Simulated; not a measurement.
# Bi2Te2PbS2 (R-3m): bands and screening cutoff converge together

Aim: vary empty bands and screening cutoff apart and together in G0W0 on Bi2Te2PbS2 (R-3m).

Main program and level: unnamed code; G0W0 on PBE, plane waves, PAW; PAW set soft_1.

**1. The structure**

The structure is trigonal, space group R-3m (No. 166). The conventional cell has a = 4.270 Å, b = 4.270 Å, c = 40.413 Å, α = 90.00°, β = 90.00°, γ = 120.00°. Bi has 3 S at 3.02 Å and 3 Te at 3.04 Å nearest. Te has 3 Bi at 3.04 Å nearest. Pb has 6 S at 2.99 Å nearest. Nearest to S lie 3 Pb at 2.99 Å and 3 Bi at 3.02 Å. Farther neighbours and most contacts between anions are not listed.

The cell and positions come from the Crystallography Open Database and are kept as given unless a step says otherwise. Spin-orbit coupling is left out unless a step names it.

**2. 170 empty bands, screening to 50 eV**

Now the one-shot GW correction: screening in the RPA, then the self-energy of the levels asked for. This step takes PAW set soft_1 files.

The input, input.yaml:

```yaml
crystal:
  lattice:
    - [2.13505, 1.2326716922, 13.4709566667]
    - [-2.13505, 1.2326716922, 13.4709566667]
    - [0.0, -2.4653433845, 13.4709566667]
  atoms:
    - { symbol: Bi, position: [0.58139, 0.58139, 0.58139] }
    - { symbol: Bi, position: [0.41861, 0.41861, 0.41861] }
    - { symbol: Te, position: [0.87066, 0.87066, 0.87066] }
    - { symbol: Te, position: [0.12934, 0.12934, 0.12934] }
    - { symbol: Pb, position: [0.0, 0.0, 0.0] }
    - { symbol: S, position: [0.29134, 0.29134, 0.29134] }
    - { symbol: S, position: [0.70866, 0.70866, 0.70866] }
kpoints:
  mp_grid: { grid: [4, 4, 4] }
hamiltonian:
  xc: pbe
  pseudopotentials: { kind: paw, paw: { folder: soft_1 } }
scf:
  occupations: { method: fixed }
gw:
  n_empty_bands: 170
  ecut_chi: 50
  qp_bands: [v2, c2]
  qp_kpoints: band_edges
  screening: { model: contour_deformation }
```

The run is started by

```sh
$ dft run input.yaml --threads 2 --pin off --max-ram 92160MiB --backend cuda --events-out ev --progress --plain --runs-dir out --devices 1 --max-vram 13GiB
```

Numbers of over 12 decimals in the logs are rounded to 6 here.

The log of the run:

```text
GPUs: using 1 of 1 available (devices: 1).
Engine: dft, x86_64-unknown-linux-gnu
Pseudopotentials: kind: paw
Pseudopotential: Bi, paw, valence charge 15, recommended cutoff 420 eV (normal), soft_1/Bi.paw
Pseudopotential: Te, paw, valence charge 16, recommended cutoff 420 eV (normal), soft_1/Te.paw
Pseudopotential: Pb, paw, valence charge 14, recommended cutoff 420 eV (normal), soft_1/Pb.paw
Pseudopotential: S, paw, valence charge 6, recommended cutoff 420 eV (normal), soft_1/S.paw
Functional definition: PBE
  parameter kappa = 0.804
  parameter beta = 0.066725
  exchange = pbe_x(kappa = kappa, mu = beta*pi^2/3)
  correlation = pbe_c(beta = beta)
device memory: the entry about to start is reckoned to put 4.1 GiB on a device that reports 37.6 GiB free (of which the cap on the GPU budget leaves the run 13.0 GiB)
GPU FFT provider: cuFFT
GPU libraries: cuBLAS 13.8.2, cuFFT 12.4.0, cuSOLVER 12.3.4
Crystal: 7 atoms, lattice volume = 212.718 Å³
Basis set: ecut = 420 eV, 4143 PW (Γ)
Bands: 53, of which v1, the nominal top of the filled ones, is band 44 counted from 1 (43 counted from 0)
Symmetry: 12 space group operations
Space group: R-3m (ITA 166), of the structure as read, at distance tolerance 6.0e-5 Å
k-points: 13 of 64
Non-local potential: Bi, projectors of the file, l = 0: 2, l = 1: 2, l = 2: 2, l = 3: 1
Non-local potential: Te, projectors of the file, l = 0: 2, l = 1: 2, l = 2: 2, l = 3: 1
Non-local potential: Pb, projectors of the file, l = 0: 2, l = 1: 2, l = 2: 2, l = 3: 1
Non-local potential: S, projectors of the file, l = 0: 2, l = 1: 2, l = 2: 1
PAW form: soft (Blöchl's): semilocal exchange-correlation on the pseudo side does not see the compensation charge
PAW one-centre angular grid: Bi, 590 points (default); XC on 64 Gauss nodes
PAW one-centre angular grid: Te, 590 points (default); XC on 64 Gauss nodes
PAW one-centre angular grid: Pb, 590 points (default); XC on 64 Gauss nodes
PAW one-centre angular grid: S, 110 points (default); XC on 64 Gauss nodes
Initial density: superposition of atomic densities (chi_scale 0.1, normalization cell, long waves 71 % of neutral atoms (reshape's long-wave potential 1.71 eV rms, cloud 2.94 Å wide))
Initial wavefunctions: pseudopotential atomic-orbital guess
GPU buffer pool allocated for 884736 grid points (all kernels)
GPU transforms: local potential and band sums: pruned to the plane-wave sphere, on 96×96×96
Functional: x = pbe(κ = 0.804, μ = 0.219515), c = pbe(β = 0.066725)
SCF iter   1: F=—  HF=-52475.887975 eV  |F-HF|=—  |Δ(HF+E_count)|=         —  Δρ=2.56e-2  dr2=1.56e1  ethr=3.10e-3  ⟨swp⟩=5.0  Hψ=2345  notcnv=0  defer=50
preconditioner: auto → Resta (q_TF=auto, 2.355 Å⁻¹)  ε∞=3.9  [insulator: Δε(μ)=0.779 eV  Ē_g=10.293 eV  n_scr=52 (ndim 8)  ℏωp=17.6 eV  f_vac=0.006  ε∞_Penn≈3.9]
SCF iter   2: F=—  HF=-52474.690544 eV  |F-HF|=—  |Δ(HF+E_count)|=    1.20e0  Δρ=1.93e-2  dr2=6.63e0  ethr=3.10e-3  ⟨swp⟩=4.0  Hψ=1463  notcnv=0  defer=80
SCF iter   3: F=—  HF=-52474.128138 eV  |F-HF|=—  |Δ(HF+E_count)|=   5.62e-1  Δρ=9.49e-3  dr2=4.20e-1  ethr=3.10e-3  ⟨swp⟩=2.8  Hψ=905  notcnv=0  defer=72
SCF iter   4: F=—  HF=-52474.073934 eV  |F-HF|=—  |Δ(HF+E_count)|=   5.42e-2  Δρ=2.99e-3  dr2=2.27e-2  ethr=4.78e-4  ⟨swp⟩=2.9  Hψ=931  notcnv=0  defer=89
SCF iter   5: F=—  HF=-52474.076728 eV  |F-HF|=—  |Δ(HF+E_count)|=   2.79e-3  Δρ=1.01e-3  dr2=3.10e-3  ethr=2.58e-5  ⟨swp⟩=3.0  Hψ=864  notcnv=0  defer=90
SCF iter   6: F=—  HF=-52474.077544 eV  |F-HF|=—  |Δ(HF+E_count)|=   8.16e-4  Δρ=2.71e-4  dr2=2.05e-4  ethr=3.53e-6  ⟨swp⟩=2.0  Hψ=1109  notcnv=0  defer=90
SCF iter   7: F=—  HF=-52474.077802 eV  |F-HF|=—  |Δ(HF+E_count)|=   2.58e-4  Δρ=7.32e-5  dr2=1.61e-5  ethr=2.33e-7  ⟨swp⟩=2.0  Hψ=973  notcnv=0  defer=89
SCF iter   8: F=—  HF=-52474.077829 eV  |F-HF|=—  |Δ(HF+E_count)|=   2.68e-5  Δρ=2.05e-5  dr2=1.73e-6  ethr=1.82e-8  ⟨swp⟩=2.0  Hψ=920  notcnv=0  defer=63
[...]
E sigma→0 (E₀):  -52474.077830 eV
Fermi energy:    8.404687 eV
--- Per-component energies (eV) ---
  E_band       = -822.147817
  E_kinetic    = 1348.325275
  E_local      = -7592.026929  (includes V_loc(G=0)·N_el)
  E_nonlocal   = 1322.774442
  E_hartree    = 3263.631267
  E_xc         = -933.031832
  E_vxc        = -770.157034  (∫ρ·V_xc dr)
  E_paw        = -42271.827138  (= ΣΔE_a)
  E_vpaw       = -1658.328460  (= ΣTr[D̂ρ^β])
  E_aug_tail   = 0.000587  (compensation charges beyond the density's cutoff)
  E_ewald      = -7611.923501
  E_smearing   = -0.000000  (= −TS)
  E_closure    = -0.000000  (closes the sum)
  Σ components = -52474.077830   (vs F -52474.077830, Δ=0.00e0)
--- Band table (eV; the first three rows and the last of 13) ---
  k-point 0: bands = [... 40 lower, 7.5282, 7.5378, 7.5378, 7.9748, 9.2203, 9.6996, 10.0023, 10.0023, ... 5 higher]
  k-point 1: bands = [... 40 lower, 7.0519, 7.2525, 7.5472, 7.8499, 9.7145, 10.0520, 10.4151, 10.9381, ... 5 higher]
  k-point 2: bands = [... 40 lower, 6.8601, 6.9331, 6.9980, 7.5898, 9.7457, 10.2495, 10.4543, 10.7467, ... 5 higher]
  k-point 12: bands = [... 40 lower, 7.3645, 7.5963, 7.5963, 8.4047, 8.7439, 9.7889, 9.7889, 9.9437, ... 5 higher]
--- G₀W₀: contour deformation, 7 samples at zero and on the imaginary axis and 1 off it, 64 q-points, 170 empty bands' worth ---
  eigenvalues of the whole cell's RPA ε∞ on this k-mesh (on a slab, of 1 + 4πα/V) = 20.2324, 20.2324, 29.9828; static W/v taken at q = 0 is 0.109950
  gw.qp_kpoints: band_edges: 9 of 13 stored k-points solved, in 1 pass; an edge of the gap read off the rows below is read off those points alone
    valence top: of the k-points left out ik 3 came nearest to being solved in a further pass, in band 44 (counted from 1, as in the quasiparticle table): it holds the edge there only if its correction is more favourable than any solved in that band by at least 0.644 eV; those differ by 0.084 eV
    conduction bottom: of the k-points left out ik 9 came nearest to being solved in a further pass, in band 45 (counted from 1, as in the quasiparticle table): it holds the edge there only if its correction is more favourable than any solved in that band by at least 0.784 eV; those differ by 0.095 eV
  `?` marks the rows in doubt; gw_qp.tsv's column doubts and the gw_qp event give each row's grounds
    ik  band        ε_KS         Σx   Σc(E_QP)       V_xc       Z   E_QP_lin       E_QP  E_QP is
     0    43      7.5378   -15.5844     1.6274   -13.9559  0.7565     7.5366     7.5366  root
     0    44      7.9748   -14.0497     0.6355   -13.4992  0.7603     8.0595     8.0598  root
     0    45      9.2203   -10.1299    -2.5389   -12.9893  0.7602     9.5359     9.5407  root
     0    46      9.6996   -10.0430    -2.9244   -13.3954  0.8174    10.1368    10.1276  root
     1    43      7.5472   -15.6085     1.4606   -14.2111  0.7524     7.6104     7.6105  root
     1    44      7.8499   -15.6818     1.2641   -14.5301  0.7530     7.9618     7.9623  root
     1    45      9.7145   -10.0983    -2.7572   -13.2650  0.7720    10.1083    10.1240  root
     1    46     10.0520    -9.7046    -2.9294   -13.0426  0.7697    10.4422    10.4606  root
     2    43      6.9980   -14.7856     1.4713   -13.3110  0.7739     6.9946     6.9946  root
     2    44      7.5898   -15.9857     1.3624   -14.7319  0.7625     7.6986     7.6984  root
     2    45      9.7457    -9.1927    -2.8426   -12.3564  0.7791    10.0619    10.0668  root
     2    46     10.2495    -9.0716    -2.9800   -12.4591  0.8171    10.6490    10.6570  root
     6    43      7.2446   -16.3829     2.0158   -14.3636  0.7474     7.2411     7.2411  root
     6    44      7.8452   -15.7559     1.1726   -14.6942  0.7687     7.9564     7.9560  root
     6    45      9.3100    -9.1594    -2.7006   -12.1863  0.7949     9.6303     9.6363  root ?
[...]
7    45      8.9981   -10.3202    -2.2591   -12.8939  0.7800     9.3057     9.3127  root ?
[...]
8    45      9.4596    -9.5462    -2.7391   -12.6787  0.7892     9.8266     9.8529  root ?
[...]
11    44      7.7724   -16.4319     1.5053   -15.0419  0.7630     7.8880     7.8876  root
    11    45      9.9411    -9.0509    -2.9382   -12.3786  0.7873    10.2999    10.3306  root ?
    11    46     10.1901    -9.4808    -3.0021   -12.9168  0.7843    10.6270    10.6240  root
    12    43      7.5963   -15.7764     1.6596   -14.1182  0.7571     7.5977     7.5977  root
    12    44      8.4047   -15.1506     0.5099   -14.8101  0.7770     8.5750     8.5741  root
    12    45      8.7439    -9.4859    -2.3034   -12.1491  0.7973     9.0353     9.1038  root ?
    12    46      9.7889    -9.5467    -2.8762   -12.8394  0.7794    10.2017    10.2054  root
[key lines of the parts left out:]
SCF converged after 9 iterations
Free energy (F): -52474.077830 eV
```

Wall time 31 s (1 × NVIDIA H100 80GB HBM3 (shared by 6 runs) with 2 threads of AMD EPYC 7R13 (Zen 3), shared host); peak memory 1.5 GiB.

Numbers from this step:

```yaml
bands_summed: 214
rpa_eps_infinity_on_this_mesh_eigenvalues: 20.23, 20.23, 29.98
plane_waves_in_the_screening_matrix: 189
q_points_in_the_mesh: 64
g0w0_gap_on_the_mesh: 0.5297 eV
k_of_the_valence_top: -0.5, -0.5, -0.5
k_of_the_conduction_bottom: -0.5, -0.5, -0.5
starting_gap_on_the_mesh: 0.3393 eV
z_at_the_valence_top: 0.7770
z_at_the_conduction_bottom: 0.7973
least_direct_g0w0_gap_on_the_computed_points: 0.5297 eV
```

The gap on the mesh goes from 0.34 eV to 0.53 eV, a correction of +0.19 eV. The program marks an edge row as in doubt. Between the two edge states, bare exchange in place of the xc potential would open the gap by 3.00 eV, and correlation takes back 2.81 eV.

**3. 887 empty bands, screening to 50 eV**

Edit input.yaml of step 2 so:

```diff
@@ -21,3 +21,3 @@
 gw:
-  n_empty_bands: 170
+  n_empty_bands: 887
   ecut_chi: 50
```

The log of the run:

```text
GPUs: using 1 of 1 available (devices: 1).
[...]
GPU FFT provider: cuFFT
GPU libraries: cuBLAS 13.8.2, cuFFT 12.4.0, cuSOLVER 12.3.4
Crystal: 7 atoms, lattice volume = 212.718 Å³
Basis set: ecut = 420 eV, 4143 PW (Γ)
Bands: 53, of which v1, the nominal top of the filled ones, is band 44 counted from 1 (43 counted from 0)
Symmetry: 12 space group operations
[...]
k-points: 13 of 64
[...]
1    46     10.0520    -9.7046    -3.2013   -13.0426  0.7693    10.1882    10.1887  root
[...]
12    43      7.5963   -15.7764     1.4226   -14.1182  0.7569     7.3630     7.3607  root
    12    44      8.4047   -15.1506     0.2556   -14.8101  0.7767     8.3200     8.3197  root
    12    45      8.7439    -9.4859    -2.6170   -12.1491  0.7969     8.7901     8.7902  root
    12    46      9.7889    -9.5467    -3.1468   -12.8394  0.7788     9.9339     9.9348  root
[key lines of the parts left out:]
SCF converged after 9 iterations
Free energy (F): -52474.077830 eV
Fermi energy:    8.404687 eV
```

The job ended after 3.3 min (1 × NVIDIA H100 80GB HBM3 (shared by 6 runs) with 2 threads; peak memory 2.6 GiB).

This step gave:

* bands summed: 931
* RPA ε∞ on this mesh (eigenvalues): 20.27, 20.27, 30.03
* plane waves in the screening matrix: 189
* G0W0 gap on the mesh: 0.4705 eV
* k of the valence top: -0.5, -0.5, -0.5
* k of the conduction bottom: -0.5, -0.5, -0.5
* starting gap on the mesh: 0.3393 eV
* least direct G0W0 gap on the computed points: 0.4705 eV

Against the run with 4×4×4 mesh, 170 empty bands, screening to 50 eV, PAW set soft_1 files, the gap moves by −0.06 eV.

**4. 483 empty bands, screening to 100 eV**

Another rung: the empty bands reach about as high as the screening cutoff, so the two stay in balance.

Edit input.yaml of step 3 so:

```diff
@@ -21,4 +21,4 @@
 gw:
-  n_empty_bands: 887
-  ecut_chi: 50
+  n_empty_bands: 483
+  ecut_chi: 100
   qp_bands: [v2, c2]
```

The log of the run:

```text
GPUs: using 1 of 1 available (devices: 1).
[...]
GPU FFT provider: cuFFT
GPU libraries: cuBLAS 13.8.2, cuFFT 12.4.0, cuSOLVER 12.3.4
Crystal: 7 atoms, lattice volume = 212.718 Å³
Basis set: ecut = 420 eV, 4143 PW (Γ)
Bands: 53, of which v1, the nominal top of the filled ones, is band 44 counted from 1 (43 counted from 0)
Symmetry: 12 space group operations
[...]
k-points: 13 of 64
[...]
11    46     10.1901    -9.4808    -3.3508   -12.9168  0.7811    10.2751    10.2752  root
    12    43      7.5963   -15.7764     1.2484   -14.1182  0.7529     7.2071     7.1864  root ?
    12    44      8.4047   -15.1506     0.0825   -14.8101  0.7721     8.1514     8.1467  root
    12    45      8.7439    -9.4859    -2.6812   -12.1491  0.7946     8.7259     8.7260  root
    12    46      9.7889    -9.5467    -3.2283   -12.8394  0.7765     9.8532     9.8533  root
[key lines of the parts left out:]
SCF converged after 9 iterations
Free energy (F): -52474.077830 eV
Fermi energy:    8.404687 eV
```

Run time: 80 s. Hardware: 1 × NVIDIA H100 80GB HBM3 (shared by 6 runs) with 2 threads; peak memory 2.3 GiB; 2.2 min of CPU time.

The G0W0 gap on the mesh is 0.579 eV.

**5. 2509 empty bands, screening to 100 eV**

Edit input.yaml of step 4 so:

```diff
@@ -21,3 +21,3 @@
 gw:
-  n_empty_bands: 483
+  n_empty_bands: 2509
   ecut_chi: 100
```

The log of the run:

```text
GPUs: using 1 of 1 available (devices: 1).
[...]
GPU FFT provider: cuFFT
GPU libraries: cuBLAS 13.8.2, cuFFT 12.4.0, cuSOLVER 12.3.4
Crystal: 7 atoms, lattice volume = 212.718 Å³
Basis set: ecut = 420 eV, 4143 PW (Γ)
Bands: 53, of which v1, the nominal top of the filled ones, is band 44 counted from 1 (43 counted from 0)
Symmetry: 12 space group operations
[...]
k-points: 13 of 64
[...]
11    46     10.1901    -9.4808    -3.4717   -12.9168  0.7809    10.1542    10.1544  root
    12    43      7.5963   -15.7764     1.1834   -14.1182  0.7529     7.0959     7.1215  root
    12    44      8.4047   -15.1506    -0.0793   -14.8101  0.7719     8.0141     7.9848  root ?
    12    45      8.7439    -9.4859    -2.7914   -12.1491  0.7944     8.6152     8.6158  root
    12    46      9.7889    -9.5467    -3.3450   -12.8394  0.7767     9.7365     9.7366  root
[key lines of the parts left out:]
SCF converged after 9 iterations
Free energy (F): -52474.077830 eV
Fermi energy:    8.404687 eV
```

Elapsed: 8.5 min, on 1 × NVIDIA H100 80GB HBM3 (shared by 6 runs) with 2 threads; peak memory 7.7 GiB; 15 min of CPU time.

The G0W0 gap on the mesh is 0.631 eV.

**6. 170 empty bands, screening to 150 eV**

Edit input.yaml of step 5 so:

```diff
@@ -21,4 +21,4 @@
 gw:
-  n_empty_bands: 2509
-  ecut_chi: 100
+  n_empty_bands: 170
+  ecut_chi: 150
   qp_bands: [v2, c2]
```

The log of the run:

```text
GPUs: using 1 of 1 available (devices: 1).
[...]
GPU FFT provider: cuFFT
GPU libraries: cuBLAS 13.8.2, cuFFT 12.4.0, cuSOLVER 12.3.4
Crystal: 7 atoms, lattice volume = 212.718 Å³
Basis set: ecut = 420 eV, 4143 PW (Γ)
Bands: 53, of which v1, the nominal top of the filled ones, is band 44 counted from 1 (43 counted from 0)
Symmetry: 12 space group operations
[...]
k-points: 13 of 64
[...]
11    46     10.1901    -9.4808    -3.0149   -12.9168  0.7825    10.6055    10.6111  root
    12    43      7.5963   -15.7764     1.5910   -14.1182  0.7537     7.5290     7.5290  root
    12    44      8.4047   -15.1506     0.4166   -14.8101  0.7729     8.4810     8.4807  root
    12    45      8.7439    -9.4859    -2.3859   -12.1491  0.7954     9.0139     9.0212  root ?
    12    46      9.7889    -9.5467    -2.8866   -12.8394  0.7776    10.1840    10.1950  root
[key lines of the parts left out:]
SCF converged after 9 iterations
Free energy (F): -52474.077830 eV
Fermi energy:    8.404687 eV
```

It took 64 s on 1 × NVIDIA H100 80GB HBM3 (shared by 6 runs) with 2 threads; peak memory 2.9 GiB; 1.7 min of CPU time.

The G0W0 gap on the mesh is 0.540 eV.

(Part 1 of 2 ends here.)

[Paths, hosts, dates, memory and timing lines, banners, echoed tables and standing remarks are left out of the program output.]

[Logs are printed without paths, hosts, clocks, repeated set-up lines and the standing remarks that a program may print on its own settings, such as how far it seeks lower states.]

[Runs of the session that timed out or met a known fault of the program may be left out.]

[Cells called generated may have been cut or substituted from an entry of the Crystallography Open Database or the Materials Project.]

[Hosts, paths, dates, database ids (printed as entryN), source tags and the programs' standing remarks are cut or masked in the printed files.]
